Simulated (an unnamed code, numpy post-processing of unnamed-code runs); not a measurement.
# Pisarenko line of n-type 3R-MoS₂ at 300 K: slope, density-of-states mass and two heavier dopings

I have computed Seebeck coefficients for n-type MoS₂ in the rhombohedral 3R stacking (space group R3m), not the polymorph most often measured. Before using them to choose a doping, I want to know whether a single parabolic band explains them. I fit four dopings, extract a mass, and predict two heavier dopings kept out of the fit.

The values come from the Boltzmann equation on PBE bands with spin–orbit coupling. The starting structure was taken from the Crystallography Open Database. Its lattice and atomic positions were then optimised in a PBEsol calculation that omitted spin–orbit coupling and isn't shown here. For PBE this isn't the equilibrium geometry: a noticeable pressure remains. The bands are rigid, the dopants fully ionised and phonon drag is left out. I use |S|, the mean of the tensor's diagonal without its negative sign.

| quantity | symbol | value | unit | origin |
| --- | --- | --- | --- | --- |
| temperature | T | 300 | K | setting of the series |
| first withheld doping | n_1^* | 1.0×10²⁰ | cm⁻³ | setting of the series |
| second withheld doping | n_2^* | 3.0×10²⁰ | cm⁻³ | setting of the series |
| ∣S∣ at the lightest fitted doping, 1×10¹⁸ cm⁻³ | ∣S_0∣ | 571.3 | µV/K | computed [1] |

[1] Computed: unnamed-code runs, post-processed, DFT PBE, spin-orbit coupling, plane waves, PAW.

Constants: k_B = 8.6173×10⁻⁵ eV/K; m_0 = 9.1094×10⁻³¹ kg; h = 6.6261×10⁻³⁴ J s; k_B = 1.3806×10⁻²³ J/K.

## The law and its light-doping limit

|S| is k_B/e times the mean of (E − μ)/k_BT over the electrons that carry the current. I take the relaxation time as constant because the full calculation does. In a parabolic band, velocity squared times density of states then goes as E^(3/2). Weighting this with −∂f/∂E and integrating by parts gives

|S| = (k_B/e) [(5/3) F_{3/2}(η)/F_{1/2}(η) − η], with F_j(η) = ∫₀^∞ t^j dt/(exp(t − η) + 1).

Here η is the Fermi level above the band edge in units of k_BT. The electron density is n = N (2/√π) F_{1/2}(η), with

N = 2 (2π m_d k_BT/h²)^(3/2).

Far from degeneracy the first term becomes 5/2 and η = ln(n/N):

|S| = (k_B/e) [5/2 − ln(n/N)].

The slope against ln n is −k_B/e. This holds for any rigid band: with Boltzmann statistics the mean transport energy doesn't depend on η, and n goes as exp η. The slope therefore tests the statistics, while the band enters through the intercept.

For the first correction I set x = n/N. The density gives η = ln x + x/√8, and the first term becomes (5/2)(1 + x/2^(5/2)). Hence

|S| = (k_B/e) [5/2 − ln x + c x], c = 5/2^(7/2) − 1/√8 = 0.0884.

## Fitting the line

With X = ln(n/10¹⁸ cm⁻³), the least-squares sums are these.

Fitted rows, X = ln(n/10¹⁸ cm⁻³); u = X less its mean, w = |S| less its mean; the sums of the last two columns are S_xx and S_xy (computed: unnamed-code runs, post-processed, DFT PBE, spin-orbit coupling, plane waves, PAW):

| n (cm⁻³) | X | ∣S∣ (µV/K) | u | w | u² | u·w |
| --- | --- | --- | --- | --- | --- | --- |
| 1×10¹⁸ | 0.000 | 571.3 | −1.7007 | 143.85 | 2.8924 | −244.65 |
| 3×10¹⁸ | 1.099 | 477.2 | −0.6017 | 49.75 | 0.3620 | −29.93 |
| 1×10¹⁹ | 2.303 | 375.3 | 0.6023 | −52.15 | 0.3628 | −31.41 |
| 3×10¹⁹ | 3.401 | 286.0 | 1.7003 | −141.45 | 2.8910 | −240.51 |
| sum | 6.803 | 1709.8 |  |  | 6.5082 | −546.50 |
| mean | 1.7007 | 427.45 |  |  |  |  |

b = S_xy/S_xx = −546.50/6.5082 = −83.97 µV/K

a = 427.45 − (−83.97) × 1.7007 = 570.26 µV/K

Residuals of the line, |S| less (intercept + slope × X) (arithmetic):

| X | ∣S∣ | line | residual |
| --- | --- | --- | --- |
| 0.000 | 571.3 | 570.26 | 1.04 |
| 1.099 | 477.2 | 477.98 | −0.78 |
| 2.303 | 375.3 | 376.88 | −1.58 |
| 3.401 | 286.0 | 284.68 | 1.32 |

The root of the squared residuals' sum over 4 − 2 = 2 is s = 1.7 µV/K. The signs run plus, minus, minus, plus, so this is mostly curvature and not noise.

## The mass

I take N from the lightest fitted row, where the limit law holds best.

k_B/e = 8.6173×10⁻⁵ × 10⁶ = 86.17 µV/K

N = n exp(e|S₀|/k_B − 5/2) = 10¹⁸ × exp(571.3/86.17 − 2.5) = 6.22×10¹⁹ cm⁻³

Solving the definition of N for the mass, with 10⁶ converting cm⁻³ to m⁻³:

m_d = (N/2)^(2/3) h²/(2π k_BT)

m_d = (6.22×10¹⁹ × 10⁶/2)^(2/3) × (6.6261×10⁻³⁴)²/(2.602×10⁻²⁰) = 1.83 m₀

This mass counts all valleys together. An error of 1 µV/K in |S₀| moves it by just under 1 %. The other rows give the following.

Mass that the same recipe gives from each fitted row (a rise at the heaviest rows holds the degeneracy that the recipe omits) (arithmetic):

| n (cm⁻³) | m_d (m₀) |
| --- | --- |
| 1×10¹⁸ | 1.83 |
| 3×10¹⁸ | 1.84 |
| 1×10¹⁹ | 1.87 |
| 3×10¹⁹ | 1.94 |

The mass rises by 0.11 m₀, about 6 %. At the heaviest row x is about 0.5 and the omitted term c x about 0.04. Since m_d goes as N^(2/3), parabolic degeneracy explains about 3 %, or half the rise.

## Predicting the heavier dopings

At n₁∗ = 1.0×10²⁰ cm⁻³ the fitted line gives

|S₁|(line) = 570.26 − 83.97 × ln(10²⁰/10¹⁸) = 183.6 µV/K.

With x = 1.608, the corrected law gives

|S₁|(corr) = 86.17 × (2.5 − 0.4748 + 0.1421) = 186.8 µV/K.

At n₂∗ = 3.0×10²⁰ cm⁻³:

|S₂|(line) = 570.26 − 83.97 × ln(3.0×10²⁰/10¹⁸) = 91.3 µV/K

x₂ = 3.0×10²⁰/(6.22×10¹⁹) = 4.82

|S₂|(corr) = 86.17 × (2.5 − 1.573 + 0.0884 × 4.82) = 117 µV/K

An expansion in x isn't safe at 4.82, so I also solve (2/√π) F_{1/2}(η) = x₂ by root search, with the integral done by quadrature. The root is η₂ = 3.18.

Fermi integrals at that η (arithmetic):

| j | F_j(η) |
| --- | --- |
| 1/2 | 4.278 |
| 3/2 | 11.47 |

|S₂|(par) = 86.17 × [(5/3) × 11.47/4.278 − 3.18] = 111 µV/K

| quantity | model | reference value | unit | model less reference |
| --- | --- | --- | --- | --- |
| ∣S∣ at 1×10²⁰ cm⁻³, fitted line | 183.6 | 197.6 (a) | µV/K | −14 (−7.1 %) |
| the same, with the degeneracy term | 186.8 | 197.6 (a) | µV/K | −11 (−5.5 %) |
| ∣S∣ at 3×10²⁰ cm⁻³, fitted line | 91.3 | 131 (a) | µV/K | −39.7 (−30 %) |
| the same, with the degeneracy term | 117 | 131 (a) | µV/K | −14.0 (−10.7 %) |
| the same, parabolic band with the full integrals | 111 | 131 (a) | µV/K | −20.0 (−15.3 %) |
| size of the slope: k_B/e against the fitted one | 86.17 | 83.97 (b) | µV/K | +2.2 (+2.6 %) |
| density-of-states mass, against the value from the integrated density of states at 300 K | 1.83 | 1.53 (c) | m₀ | +0.300 (+19.6 %) |

(a) Full calculation of the withheld doping, by unnamed-code runs, post-processed, DFT PBE, spin-orbit coupling, plane waves, PAW.

(b) The fit above.

(c) Full calculation, as in [1].

## What the misses say

All the references come from the same computed bands, so the comparison tests the parabolic model, and neither PBE nor the geometry. The geometry matters for the causes below, because strain and layer distance shift the conduction-band valleys of MoS₂ against each other. The series holds one geometry only, so the masses and the band-shape misses could differ in size at PBE's own equilibrium. Two further dopings help to place the misses.

Further members of the series, neither fitted nor withheld (lighter or heavier dopings) (computed: unnamed-code runs, post-processed, DFT PBE, spin-orbit coupling, plane waves, PAW):

| n (cm⁻³) | ∣S∣ (µV/K) |
| --- | --- |
| 1×10¹⁷ | 769.4 |
| 1×10²¹ | 83.0 |

From 10¹⁷ to 10¹⁸ cm⁻³, |S| falls from 769.4 to 571.3 µV/K over 2.303 in ln n, a slope of about 86 µV/K in size. The universal slope is therefore present at the light end. The fitted slope is 2.2 µV/K smaller in size; parabolic degeneracy accounts for roughly 1 µV/K of that. The remainder indicates that degeneracy bends this band's curve more strongly.

The mass from |S| is 0.300 m₀ above the one from state counting. To remove that gap, the constant 5/2 would have to be about 2.8: the carriers' mean transport energy lies some 0.3 k_BT higher than in a parabolic band. Further bands or valleys close by can do this, since their carriers start at a higher energy. A k⁴ term that steepens a single band can't: a small one lifts the mean only slightly, and a dominant one brings it under the parabolic value. The count of states also favours further bands or valleys: at n₂∗ the full calculation's Fermi level lies roughly 0.7 k_BT lower than a parabolic band with the state-counting mass would need, so states are added faster than in such a band, whereas stiffening would add them more slowly.

At n₂∗ the line is 39.7 µV/K low. Going to the full parabolic integrals recovers 19.7 µV/K; the other 20.0 µV/K is band shape. In the full calculation the Fermi level lies about as high above the band edge as in this parabolic band, so the surplus comes from a higher mean transport energy and not from a lower Fermi level. That fits further states higher up that also carry current. The truncated expansion comes closer than the full integrals only because its own error, +6 µV/K, offsets part of the band-shape miss. At n₁∗ that error, which goes as x², is below 1 µV/K, so nearly all of the 11 µV/K miss is band shape.

The line reaches zero near 9×10²⁰ cm⁻³, whereas the full calculation still gives 83.0 µV/K at 10²¹ cm⁻³. A parabolic band has no such zero: deep in degeneracy |S| goes as 1/η and n as η^(3/2), so |S| falls as n^(−2/3).

## Using the line

A single parabolic band reproduces the slope at light doping, as any rigid band would, but one mass doesn't give both |S| and the count of states, and the heavier dopings depart from it. I would use the line to choose a doping between 10¹⁸ and 3×10¹⁹ cm⁻³. Its residuals there correspond to only about 2 % in n. At 10²⁰ cm⁻³ its miss already means nearly 20 % in n, and beyond that I would interpolate the full calculation, bearing in mind that its valley energies belong to the geometry used here.

For a real sample, scattering matters more than the line's residuals. Acoustic phonons would replace 5/2 by 2, lowering |S| by about 43 µV/K and changing the doping read from a given |S| by a factor of about 1.6. Ionised impurities would make the constant 4. I would therefore fix the intercept with one sample of known carrier density and keep the slope, provided the scattering mechanism stays the same. This also takes up a different mass, but valleys at other energies could change the slope towards the heavier end.

The 1.83 m₀ is a fitting parameter for |S| at this geometry. Used to count states, it would overstate N by about 30 %, which is tolerable for a rough Fermi level but not for a carrier density.

Measured cost of this study's runs, whether or not they are used above (unnamed code, MoS2, 3 atoms, k-mesh 12×12×12, cutoff 420 eV), all on 2 threads of Intel Xeon Platinum 8375C at 2.90GHz (Ice Lake), shared host:

| run | level | dense mesh | runs | wall time |
| --- | --- | --- | --- | --- |
| cell relaxation | PBEsol | – | 2 | 17 to 62 s each |
| SCF | PBE, spin-orbit | – | 1 | 48 s |
| SCF, dense-mesh levels and bands, from a saved state | PBE, spin-orbit | 18×18×18 | 1 | 2.4 min |
